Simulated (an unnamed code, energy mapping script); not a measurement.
# EuS: J from the energies of magnetic orders, part 2 of 2

Wanted: the magnetic order of EuS, its couplings and an estimate of its ordering temperature, by PBE+U (6 eV).

PBE with U = 6 eV on Eu f, ortho-atomic projectors; plane waves, U on orthogonalised atomic orbitals unless named otherwise, collinear spin, no spin–orbit coupling.

So far. Step 11 (Run 7 (parallel; cell D, 6 atoms)): The run ends ferromagnetic. For each magnetic atom its energy differs from the parallel run of the first cell by -0.44 meV, an error that one common reference would have brought in. Step 12 (Uncompensated ++− start in cell D (6 atoms)): The run ends ferrimagnetic, 5.31 meV a magnetic atom above the parallel order of its cell.

The database entry behind the starting cell differs from later determinations by our own check (0.1 to 0.3 % short, probably kX units), so it need not match the best structure at ambient conditions.

### 13. Order 9: parallel, cell E of 6 atoms

The parallel order again, as the reference for this cell.

This run holds the same structure in another cell (b 5.957 → 4.212 Å, c 7.296 → 9.419 Å, α 114.1 → 102.9°, β 106.8 → 102.9°).

input.yaml reads:

```yaml
crystal:
  lattice:
    - [0.0, 2.9785, 2.9785]
    - [0.0, 2.9785, -2.9785]
    - [-8.9355, -2.9785, 0.0]
  atoms:
    - { symbol: Eu, position: [0.0, 0.0, 0.0], spin: 7.0 }
    - { symbol: Eu, position: [0.333333333, 0.333333333, 0.666666667], spin: 7.0 }
    - { symbol: Eu, position: [0.666666667, 0.666666667, 0.333333333], spin: 7.0 }
    - { symbol: S, position: [0.833333333, 0.833333333, 0.666666667] }
    - { symbol: S, position: [0.166666667, 0.166666667, 0.333333333] }
    - { symbol: S, position: [0.5, 0.5, 0.0] }
magnetization:
  spin_polarized: true
kpoints:
  mp_grid: { grid: [6, 6, 6] }
hamiltonian:
  xc: pbe
  hubbard:
    sites:
      - { species: Eu, l: f, u_eff: 6.0 }
      - { site: 0, l: f, u_eff: 6.0, starting_ns: [{ spin: up, occupation_matrix: eu1_major }, { spin: down, occupation_matrix: eu1_minor }] }
      - { site: 1, l: f, u_eff: 6.0, starting_ns: [{ spin: up, occupation_matrix: eu1_major }, { spin: down, occupation_matrix: eu1_minor }] }
      - { site: 2, l: f, u_eff: 6.0, starting_ns: [{ spin: up, occupation_matrix: eu1_major }, { spin: down, occupation_matrix: eu1_minor }] }
    projectors: ortho-atomic
    occupation_matrices:
      eu1_major:
        matrix:
          - [0.992, 0.0, 0.0, 0.0, 0.0, 0.0, 0.0]
          - [0.0, 0.994, 0.0, 0.0, 0.0, 0.001, 0.0]
          - [0.0, 0.0, 0.994, 0.0, 0.0, 0.0, -0.001]
          - [0.0, 0.0, 0.0, 0.995, 0.0, 0.0, 0.0]
          - [0.0, 0.0, 0.0, 0.0, 0.995, 0.0, 0.0]
          - [0.0, 0.001, 0.0, 0.0, 0.0, 0.993, 0.0]
          - [0.0, 0.0, -0.001, 0.0, 0.0, 0.0, 0.993]
      eu1_minor:
        matrix:
          - [0.003, 0.0, 0.0, 0.0, 0.0, 0.0, 0.0]
          - [0.0, 0.002, 0.0, 0.0, 0.0, -0.001, 0.0]
          - [0.0, 0.0, 0.002, 0.0, 0.0, 0.0, 0.001]
          - [0.0, 0.0, 0.0, 0.001, 0.0, 0.0, 0.0]
          - [0.0, 0.0, 0.0, 0.0, 0.001, 0.0, 0.0]
          - [0.0, -0.001, 0.0, 0.0, 0.0, 0.002, 0.0]
          - [0.0, 0.0, 0.001, 0.0, 0.0, 0.0, 0.002]
scf:
  occupations: { method: fermi_dirac, width: 0.05 }
output:
  eigenvalues: true
```

Launch:

```sh
dft run input.yaml --threads 4 --pin off --max-ram 8192MiB --backend cpu --events-out ev --progress --plain --runs-dir out
```

It took 22 s on 4 threads of Arm Neoverse V2, shared host; peak memory 1 GiB.

The run ends ferromagnetic. For each magnetic atom its energy differs from the parallel run of the first cell by -0.12 meV, an error that one common reference would have brought in.

### 14. Order 10: uncompensated ++−, cell E of 6 atoms

This order reverses 5.33 of the 12 neighbours at 4.21 Å, 1.33 of the 6 neighbours at 5.96 Å and 16 of the 24 neighbours at 7.30 Å, counted for an average magnetic atom.

input.yaml: that of step 13 with these lines changed.

```diff
@@ -8,3 +8,3 @@
     - { symbol: Eu, position: [0.333333333, 0.333333333, 0.666666667], spin: 7.0 }
-    - { symbol: Eu, position: [0.666666667, 0.666666667, 0.333333333], spin: 7.0 }
+    - { symbol: Eu, position: [0.666666667, 0.666666667, 0.333333333], spin: -7.0 }
     - { symbol: S, position: [0.833333333, 0.833333333, 0.666666667] }
@@ -23,3 +23,3 @@
       - { site: 1, l: f, u_eff: 6.0, starting_ns: [{ spin: up, occupation_matrix: eu1_major }, { spin: down, occupation_matrix: eu1_minor }] }
-      - { site: 2, l: f, u_eff: 6.0, starting_ns: [{ spin: up, occupation_matrix: eu1_major }, { spin: down, occupation_matrix: eu1_minor }] }
+      - { site: 2, l: f, u_eff: 6.0, starting_ns: [{ spin: up, occupation_matrix: eu1_minor }, { spin: down, occupation_matrix: eu1_major }] }
     projectors: ortho-atomic
```

Run time: 18 s. Hardware: 4 threads; peak memory 1 GiB.

The run ends ferrimagnetic, 4.38 meV a magnetic atom above the parallel order of its cell.

### 15. From energies to couplings

Each energy difference is a sum of couplings weighted by the pairs that the order reverses. A few near shells are fitted to the differences by least squares. Energies are those extrapolated to zero occupation width, not the free energies F.

The orders side by side; each is measured from the parallel order in the same cell and on the same mesh:

```csv
order,atoms,energy (meV a magnetic atom),moments (μB),moments kept as typed,"opposed neighbours at 4.21, 5.96, 7.30 Å"
parallel in cell A,4,0.00,6.87,yes,"0, 0, 0"
compensated +− in cell A,4,6.78,6.87,yes,"8, 0, 16"
parallel in cell B,4,0.00,6.87,yes,"0, 0, 0"
compensated +− in cell B,4,4.12,6.88,yes,"6, 6, 12"
parallel in cell C,6,0.00,6.87,yes,"0, 0, 0"
uncompensated ++− in cell C,6,2.79,6.87,yes,"4, 4, 12"
parallel in cell D,6,0.00,6.87,yes,"0, 0, 0"
uncompensated ++− in cell D,6,5.31,6.87,yes,"6.67, 2.67, 8"
parallel in cell E,6,0.00,6.87,yes,"0, 0, 0"
uncompensated ++− in cell E,6,4.38,6.87,yes,"5.33, 1.33, 16"
```

Fitted to E = −Σ J e·e over ordered pairs of unit vectors (J > 0 favours parallel moments):

```csv
pair,distance (Å),neighbours,J (meV)
Eu–Eu,4.21,12,0.426
Eu–Eu,5.96,6,-0.0800
Eu–Eu,7.30,24,2.3e-4
```

Adding the shell at 8.42 Å gives 0.42, -0.081, -1.3e-4 and 0.0068 meV and a mean-field temperature of 36.2 K.

In mean field these couplings order at 35.9 K, at q = 0 (the pattern repeats with the chemical cell).

### 16. Monte Carlo

Mean field ignores fluctuations and overstates the ordering temperature, so the model is also sampled. The heat capacity peaks where order sets in.

Classical unit spins with these couplings on 8×8×8 copies of a cell that holds the lowest order (512 spins), heat-bath sweeps, cooled from random directions, 1009 sweeps to settle and 3027 measured at each temperature, averaged over 4 runs.

```csv
T (K),order along the lowest pattern,net moment,heat capacity (k_B a spin)
4.31,0.95,0.95,1.05
7.37,0.91,0.91,1.07
12.0,0.84,0.84,1.19
15.0,0.79,0.79,1.25
18.1,0.73,0.73,1.39
22.7,0.61,0.61,1.76
25.7,0.49,0.49,2.09
28.8,0.28,0.28,1.68
31.9,0.16,0.16,0.73
36.4,0.10,0.10,0.37
39.5,0.09,0.09,0.27
```

The smoothed heat capacity peaks at 26.2 K.

### 17. Summary of results

```
lowest order tried                    : parallel
largest fitted value, Eu–Eu at 4.21 Å : 0.426 meV
ordering temperature, mean field      : 35.9 K
heat-capacity peak, Monte Carlo       : 26.2 K
```

Of the orders tried, EuS prefers parallel moments under PBE+U (6 eV), and the heat capacity of the fitted model peaks near 26 K (Monte Carlo, classical spins). The largest fitted coupling is the Eu–Eu pair at 4.21 Å, ferromagnetic at 0.43 meV, across a ligand at about 90°. The orders also reverse pairs at 8.42 Å, which are not fitted, so the fitted values hold their part too. With 5 differences for 3 couplings the fit misses by 0.052 meV at most, a small part of the spread. Moments change by under 0.1 % against the parallel run of the same cell, so their size stays put. Monte Carlo puts the peak at 0.73 of the mean-field temperature, since mean field leaves out fluctuations. In tests on simple cubic and body-centred models such peaks lay 5 to 6 % under the bulk value. The parallel order holds 7 μB a magnetic atom, spin 3.5; the common factor (S+1)/S would raise the classical 26.2 K to 33.7 K, a correction that often overshoots. The classical value and the one scaled by (S+1)/S differ by a factor of 1.3, so closeness of either to the measured temperature is partly a matter of convention.

Calculation against experiment:

| quantity | measured | PBE+U (6 eV), Monte Carlo | PBE+U (6 eV), Monte Carlo × (S+1)/S |
| --- | --- | --- | --- |
| ordering temperature (spin model) (K) | 16.2 | 26.2 (+61.7 %) | 33.7 (+107.9 %) |

Measured values from pmc:8786971 (2022).

How well it matches: The ordering temperature is off by +61.7 % at PBE+U (6 eV), Monte Carlo: a clear miss. No cell relaxation is part of this session.

[Logs and program files are shortened in this print: banners, set-up blocks, solver, clock and traceback lines can be left out without a mark of their own.]

[Logs are printed without paths, hosts, clocks, repeated set-up lines and the standing remarks that a program may print on its own settings, such as how far it seeks lower states.]

[Hosts, paths, dates, database ids (printed as entryN), source tags and the programs' standing remarks are cut or masked in the printed files.]

[Where a cell is said to come from a database of computed structures, the database is the Materials Project.]
